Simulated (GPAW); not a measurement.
# How the form of the self-energy moves the gap of GaN (P6_3mc)

Aim: compare treatments of exchange, screening and correlation for the gap of GaN (P6_3mc).

Main program and level: GPAW 26.7.0; PBE and many-body steps on it, plane waves.

The database entry behind the starting cell differs from later determinations by our own check (about 0.3 % short, ideal inner coordinate), so it need not match the best structure at ambient conditions.

### Step 1. The structure

It takes space group P6_3mc (No. 186, hexagonal). The conventional cell has a = 3.180 Å, b = 3.180 Å, c = 5.166 Å, α = 90.00°, β = 90.00°, γ = 120.00°. Nearest to Ga lie 4 N at 1.94 to 1.95 Å. Nearest to N lie 4 Ga at 1.94 to 1.95 Å. Farther neighbours and most contacts between anions are not listed.

Coordinates:

```cif
data_structure
_symmetry_space_group_name_H-M 'P 1'
_symmetry_Int_Tables_number 1
_cell_length_a 3.1800
_cell_length_b 3.1800
_cell_length_c 5.1660
_cell_angle_alpha 90.000
_cell_angle_beta 90.000
_cell_angle_gamma 120.000
_cell_volume 45.24
loop_
_atom_site_label
_atom_site_type_symbol
_atom_site_fract_x
_atom_site_fract_y
_atom_site_fract_z
_atom_site_occupancy
Ga1 Ga 0.33333 0.66667 0.00000 1
Ga2 Ga 0.66667 0.33333 0.50000 1
N3 N 0.33333 0.66667 0.37500 1
N4 N 0.66667 0.33333 0.87500 1
```

The cell and positions come from the Crystallography Open Database and are kept as given unless a step says otherwise.

### Step 2. Empty states on the mesh, 6×6×4 mesh, 153 bands

This step: GPAW 26.7.0; DFT, PBE, plane waves, PAW.

The sums over transitions need many empty states on a uniform mesh; this step solves for them.

run.py

```python
import json
import numpy as np
from gpaw.mpi import world
from gpaw import GPAW

calc = GPAW('gs.gpw').fixed_density(kpts={'size': (6, 6, 4), 'gamma': True},
    parallel={'domain': 1, 'band': 1},
    txt='nscf.txt')
calc.diagonalize_full_hamiltonian(nbands=153)
calc.write('full.gpw', mode='all')
res = {}
kpts = calc.get_ibz_k_points()
res['kpts'] = kpts
res['eigenvalues'] = [calc.get_eigenvalues(kpt=k) for k in range(len(kpts))]
res['n_electrons'] = calc.get_number_of_electrons()

if world.rank == 0:
    with open('result.json', 'w') as f:
        json.dump(res, f, default=lambda x: x.tolist())
```

The run is started by

```bash
mpirun -n 4 gpaw python run.py
```

Numbers of over 12 decimals in the logs are rounded to 6 here.

Output:

```text
Diagonalizing LCAO Hamiltonian
Converting LCAO to pw mode
convergence criteria:
- Maximum integral of absolute [eigenst]ate change: 4e-08 eV^2 / valence electron
maximum number of iterations: 100

SCF iterations
|iter     |     time |      energy | eigst |  dens |
|iter:   1|  |             | +0.74 |       |
|iter:   2|  |             | -0.92 |       |
|iter:   3|  |             | -2.01 |       |
[...]
|iter:   7|  |             | -6.37 |       |
|iter:   8|  |             | -7.24 |       |
|iter:   9|  |             | -8.07c|       |
SCF steps: 9
  __  _  _
 | _ |_)|_||  |
 |__||  | ||/\| - 26.7.0

Input parameters:
  mode=PW(ecut=600.0),
  convergence={'density': 1e-06, 'bands': -3},
  gpts=array([18, 18, 30]),
  kpts=MonkhorstPack(size=(6, 6, 4), gamma=True),
  maxiter=100,
  nbands=16,
  occupations=Occupations(name='fermi-dirac', width=0.001, fixmagmom=False),
  parallel={'domain': 1, 'band': 1},
  xc=XC(name='PBE')
Matrix size: 1521x1521
# Writing to full.gpw (mode='all')
  [... matrices ...]

timing:  # [seconds]
  Total: 27.537  # ━━━━━━━━━━━━━━━━━━━━━━━━━━━━━━━━━━━━━━━━━━━━━━━━━━━━━━━━━━
```

Wall time 33 s (4 MPI ranks of Arm Neoverse V1, shared host); peak memory 1.4 GiB.

This step gave:

* gap: 2.050 eV
* k of the valence top: 0, 0, 0
* k of the conduction bottom: 0, 0, 0
* least direct gap: 2.050 eV
* k points computed: 24
* lowest point of the top converged band, above the valence top: 112.8503 eV

On this mesh the gap is 2.050 eV.

### Step 3. G0W0, Godby-Needs plasmon pole

G0W0 replaces the xc potential by the self-energy, built once from these orbitals. Only a window of levels is corrected, while the sums run over the empty bands that the input names.

This step: G0W0 with a vertex from the rALDA kernel on PBE, plane waves, PAW.

run.py

```python
import json
import numpy as np
from gpaw.mpi import world
from gpaw.response.g0w0 import G0W0

gw = G0W0('full.gpw',
    filename='gw',
    kpts=[0],
    bands=(6, 10),
    ecut=125,
    nbands=143,
    integrate_gamma='WS',
    ppa=True,
    xc='rALDA',
    fxc_mode=None,
    fxc_modes=['GWP', 'GWS', 'GWG'],
    do_GW_too=True)
gw.calculate()
res = {mode: {k: v for k, v in r.items() if k != 'sigma_eskwn'}
       for mode, r in gw.all_results.items()}

if world.rank == 0:
    with open('result.json', 'w') as f:
        json.dump(res, f, default=lambda x: x.tolist())
```

The run is started by

```bash
mpirun -n 4 gpaw python run.py
```

Output:

```text
Using integrator: PointIntegrator
FrequencyGridDescriptor(from 0.000+0.000j to 0.000+27.211j eV, 2 points)
Nonperiodic BCs:  [False False False]
Using integrator: PointIntegrator
FrequencyGridDescriptor(from 0.000+0.000j to 0.000+27.211j eV, 2 points)
Nonperiodic BCs:  [False False False]
  ___  _ _ _
 |   || | | |
 | | || | | |
 |__ ||_____|
 |___|

BZ k-points: Symmetries present (total): 6

  [... matrices ...]
144 k-points: 6 x 6 x 4 Monkhorst-Pack grid + [1/12,1/12,1/8]
24 k-points in the irreducible part of the Brillouin zone
       k-points in crystal coordinates                weights
   0:     0.00000000    0.00000000    0.00000000          1/144
   1:     0.00000000    0.00000000    0.25000000          2/144
   2:     0.00000000    0.00000000    0.50000000          1/144
   3:     0.16666667    0.00000000   -0.25000000          6/144
   4:     0.16666667    0.00000000    0.00000000          6/144
   5:     0.16666667    0.00000000    0.25000000          6/144
   6:     0.16666667    0.00000000    0.50000000          6/144
   7:     0.33333333   -0.16666667    0.00000000          6/144
   8:     0.33333333   -0.16666667    0.25000000         12/144
   9:     0.33333333   -0.16666667    0.50000000          6/144
          ...
  23:     0.50000000    0.50000000    0.50000000          3/144

Distributing spins, k-points and bands (1 x 1 x 4) over 4 processes
Number of blocks: 1

Quasi particle states:
k-points (IBZ indices): [0]
Band range: (6, 10)
  [... matrices ...]
Computational parameters:
Plane wave cut-off: 125 eV
Number of bands: 143
Coulomb cutoff: None
Broadening: 0.1 eV

fxc modes: GW, GWG, GWP, GWS
Kernel: rALDA
Using Godby-Needs plasmon-pole approximation:
  Fitting energy: i*E0, E0 = 1.000 Hartree
Summing all q:

Calculating screened Coulomb potential
No Coulomb truncation
FrequencyGridDescriptor(from 0.000+0.000j to 0.000+27.211j eV, 2 points)
Removing empty qpoint cache files...

Calculating chi0 body with:
    Ground state adapter containing:
    Number of spins: 1
    Number of kpoints: 144
    Number of irreducible kpoints: 24
    Number of completely occupied states: 8
    Number of partially occupied states: 8
    Occupied states memory: 1.1865234375 M / cpu

    Linear response parametrization:
    q_c: [1.3877787807814457e-17, 1.3877787807814457e-17, 0.0]
    Number of frequency points: 2
    Planewave cutoff: 125.0
    Number of bands: 143
    Number of planewaves: 135
    Broadening (eta): 1e-06
    comm.size: 4
    kncomm.size: 4
    blockcomm.size: 1

    Memory estimate of potentially large arrays:
        chi0_wGG: 0.556183 M / cpu
Integrating chi0 body.

Symmetries of q_c:
    Direct symmetries (Uq -> q): 6
    Indirect symmetries (TUq -> q): 6
In total 12 allowed symmetries.

  [... matrices ...]
24 groups of equivalent kpoints. 83.333333% reduction.

Integral kind: response function
Integrating chi0 head and wings.

Symmetries of q_c:
    Direct symmetries (Uq -> q): 6
    Indirect symmetries (TUq -> q): 6
In total 12 allowed symmetries.

  [... matrices ...]
24 groups of equivalent kpoints. 83.333333% reduction.

Integral kind: response function wings
Calculating rALDA kernel at 125.0 eV cutoff
q point 0 complete
q point 1 complete
q point 2 complete
q point 3 complete
q point 4 complete
q point 5 complete
[...]
q point 9 complete
q point 10 complete
q point 11 complete
[... the further q-points ...]

Results:
f:      Occupation numbers
eps:     KS-eigenvalues [eV]
vxc:     KS vxc [eV]
exx:     Exact exchange [eV]
sigma:   Self-energies [eV]
dsigma:  Self-energy derivatives
Z:       Renormalization factors
qp:      QP-energies [eV]

k-point 0 (0): (0.000, 0.000, 0.000)                GWP
band       f     eps     vxc     exx   sigma  dsigma       Z      qp
                                                                  GWP
   6   1.000   6.574 -19.044 -22.397   2.778  -0.293   0.773   6.129
   7   1.000   6.574 -19.044 -22.397   2.778  -0.293   0.773   6.129
   8   0.000   8.624 -15.767 -11.504  -3.196  -0.238   0.808   9.485
   9   0.000  10.965 -15.203 -10.099  -3.924  -0.223   0.818  11.929
                                                                  GWS
   6   1.000   6.574 -19.044 -22.397   2.863  -0.254   0.797   6.184
   7   1.000   6.574 -19.044 -22.397   2.863  -0.254   0.797   6.184
[...]
GWG
[...]
GW
[...]
7   1.000   6.574 -19.044 -22.397   2.715  -0.275   0.785   6.073
   8   0.000   8.624 -15.767 -11.504  -3.126  -0.225   0.816   9.552
   9   0.000  10.965 -15.203 -10.099  -3.809  -0.212   0.825  12.033
```

Wall time 6.7 min (4 MPI ranks); peak memory 2.9 GiB.

Numbers from this step:

```
gap with the vertex in the polarisability    : 3.356 eV
gap with the vertex in the self-energy       : 3.629 eV
gap with the vertex in both                  : 3.507 eV
G0W0 gap on the points computed              : 3.479 eV
least direct G0W0 gap on the computed points : 3.479 eV
Z at the valence top                         : 0.7846
Z at the conduction bottom                   : 0.8165
starting gap on the mesh                     : 2.050 eV
k of the valence top                         : 0, 0, 0
k of the conduction bottom                   : 0, 0, 0
```

The gap on the mesh goes from 2.05 eV to 3.48 eV, a correction of +1.43 eV.

### Step 4. G0W0 with rALDA vertex

Changes to run.py since step 3:

```diff
@@ -9,4 +9,4 @@
     bands=(6, 10),
-    ecut=125,
-    nbands=143,
+    ecut=75,
+    nbands=66,
     integrate_gamma='WS',
@@ -14,5 +14,3 @@
     xc='rALDA',
-    fxc_mode=None,
-    fxc_modes=['GWP', 'GWS', 'GWG'],
-    do_GW_too=True)
+    fxc_mode='GWG')
 gw.calculate()
```

The run is started by

```bash
mpirun -n 4 gpaw python run.py
```

Output:

```text
Using integrator: PointIntegrator
FrequencyGridDescriptor(from 0.000+0.000j to 0.000+27.211j eV, 2 points)
Nonperiodic BCs:  [False False False]
Using integrator: PointIntegrator
FrequencyGridDescriptor(from 0.000+0.000j to 0.000+27.211j eV, 2 points)
Nonperiodic BCs:  [False False False]
  ___  _ _ _
 |   || | | |
 | | || | | |
 |__ ||_____|
 |___|

BZ k-points: Symmetries present (total): 6

  [... matrices ...]
144 k-points: 6 x 6 x 4 Monkhorst-Pack grid + [1/12,1/12,1/8]
24 k-points in the irreducible part of the Brillouin zone
       k-points in crystal coordinates                weights
   0:     0.00000000    0.00000000    0.00000000          1/144
   1:     0.00000000    0.00000000    0.25000000          2/144
   2:     0.00000000    0.00000000    0.50000000          1/144
[...]
9:     0.33333333   -0.16666667    0.50000000          6/144
          ...
  23:     0.50000000    0.50000000    0.50000000          3/144

Distributing spins, k-points and bands (1 x 1 x 4) over 4 processes
Number of blocks: 1

Quasi particle states:
k-points (IBZ indices): [0]
Band range: (6, 10)
  [... matrices ...]
Computational parameters:
Plane wave cut-off: 75 eV
Number of bands: 66
Coulomb cutoff: None
Broadening: 0.1 eV

fxc modes: GWG
Kernel: rALDA
Using Godby-Needs plasmon-pole approximation:
  Fitting energy: i*E0, E0 = 1.000 Hartree
Summing all q:

Calculating screened Coulomb potential
No Coulomb truncation
FrequencyGridDescriptor(from 0.000+0.000j to 0.000+27.211j eV, 2 points)
Removing empty qpoint cache files...

Calculating chi0 body with:
    Ground state adapter containing:
    Number of spins: 1
    Number of kpoints: 144
    Number of irreducible kpoints: 24
    Number of completely occupied states: 8
    Number of partially occupied states: 8
    Occupied states memory: 1.1865234375 M / cpu

    Linear response parametrization:
    q_c: [1.3877787807814457e-17, 1.3877787807814457e-17, 0.0]
    Number of frequency points: 2
    Planewave cutoff: 75.0
    Number of bands: 66
    Number of planewaves: 67
    Broadening (eta): 1e-06
    comm.size: 4
    kncomm.size: 4
    blockcomm.size: 1

    Memory estimate of potentially large arrays:
        chi0_wGG: 0.136993 M / cpu
Integrating chi0 body.

Symmetries of q_c:
    Direct symmetries (Uq -> q): 6
    Indirect symmetries (TUq -> q): 6
In total 12 allowed symmetries.

  [... matrices ...]
24 groups of equivalent kpoints. 83.333333% reduction.

Integral kind: response function
Integrating chi0 head and wings.

Symmetries of q_c:
    Direct symmetries (Uq -> q): 6
    Indirect symmetries (TUq -> q): 6
In total 12 allowed symmetries.

  [... matrices ...]
24 groups of equivalent kpoints. 83.333333% reduction.

Integral kind: response function wings
Calculating rALDA kernel at 75.0 eV cutoff
q point 0 complete
q point 1 complete
q point 2 complete
[...]
q point 10 complete
q point 11 complete
[... the further q-points ...]

Results:
f:      Occupation numbers
eps:     KS-eigenvalues [eV]
vxc:     KS vxc [eV]
exx:     Exact exchange [eV]
sigma:   Self-energies [eV]
dsigma:  Self-energy derivatives
Z:       Renormalization factors
qp:      QP-energies [eV]

k-point 0 (0): (0.000, 0.000, 0.000)                GWG
band       f     eps     vxc     exx   sigma  dsigma       Z      qp
                                                                  GWG
   6   1.000   6.574 -19.044 -22.397   3.235  -0.263   0.792   6.481
   7   1.000   6.574 -19.044 -22.397   3.235  -0.263   0.792   6.481
   8   0.000   8.624 -15.767 -11.504  -2.780  -0.208   0.828   9.852
   9   0.000  10.965 -15.203 -10.099  -3.415  -0.200   0.834  12.372
```

Elapsed: 1.9 min, on 4 MPI ranks; peak memory 1.7 GiB.

Numbers from this step:

```yaml
quasiparticle_gap_on_the_points_computed: 3.371 eV
least_direct_quasiparticle_gap_on_the_computed_points: 3.371 eV
z_at_the_valence_top: 0.7918
z_at_the_conduction_bottom: 0.8276
starting_gap_on_the_mesh: 2.050 eV
k_of_the_valence_top: 0, 0, 0
k_of_the_conduction_bottom: 0, 0, 0
```

Against G0W0 in GPAW (6×6×4 mesh, 143 bands, screening to 125 eV, Godby-Needs plasmon pole), the gap moves by −0.108 eV.

### Step 5. The runs together

Times are wall times on 4 MPI ranks of Arm Neoverse V1, shared host, good to a factor of about two.

```
                           run   mesh  bands  screening cutoff (eV)  DFT gap (eV)  gap on the mesh (eV)  direct (eV)     time
G0W0, Godby-Needs plasmon pole  6×6×4    143                    125         2.050                 3.479        3.479  6.7 min
        G0W0 with rALDA vertex  6×6×4     66                     75         2.050                 3.371        3.371  1.9 min
```

### Step 6. Results

```
G0W0, Godby-Needs plasmon pole : 3.479 eV
G0W0 with rALDA vertex         : 3.371 eV
known limits                   : not at the basis limit; no spin-orbit coupling
```

**Reading.** G0W0 with rALDA vertex: −0.108 eV against G0W0, Godby-Needs plasmon pole, at other bands or cutoff, so not like for like. With the rALDA kernel as a vertex the gap is 3.36 eV (in the polarisability), 3.63 eV (in the self-energy) and 3.51 eV (in both), against 3.48 eV without. Bands and cutoff are finite, so the gap is not at the basis limit. The miss can reach some tenths of an eV and take either sign; the mesh is an error of its own. These stock PAW sets were not made for GW; the filled d or f shell of Ga lies in the frozen core, which bears on start and correction. In the G0W0 runs levels were corrected at 1 k point alone, so a gap called «on the mesh» is the least over those, and an edge elsewhere would be missed. The many-body steps are scalar-relativistic: spin-orbit coupling is not in them.

[Paths, hosts, dates, memory and timing lines, banners, echoed tables and standing remarks are left out of the program output.]

[Logs are printed without paths, hosts, clocks, repeated set-up lines and the standing remarks that a program may print on its own settings, such as how far it seeks lower states.]

[Runs of the session that timed out or met a known fault of the program may be left out.]

[Hosts, paths, dates, database ids (printed as entryN), source tags and the programs' standing remarks are cut or masked in the printed files.]
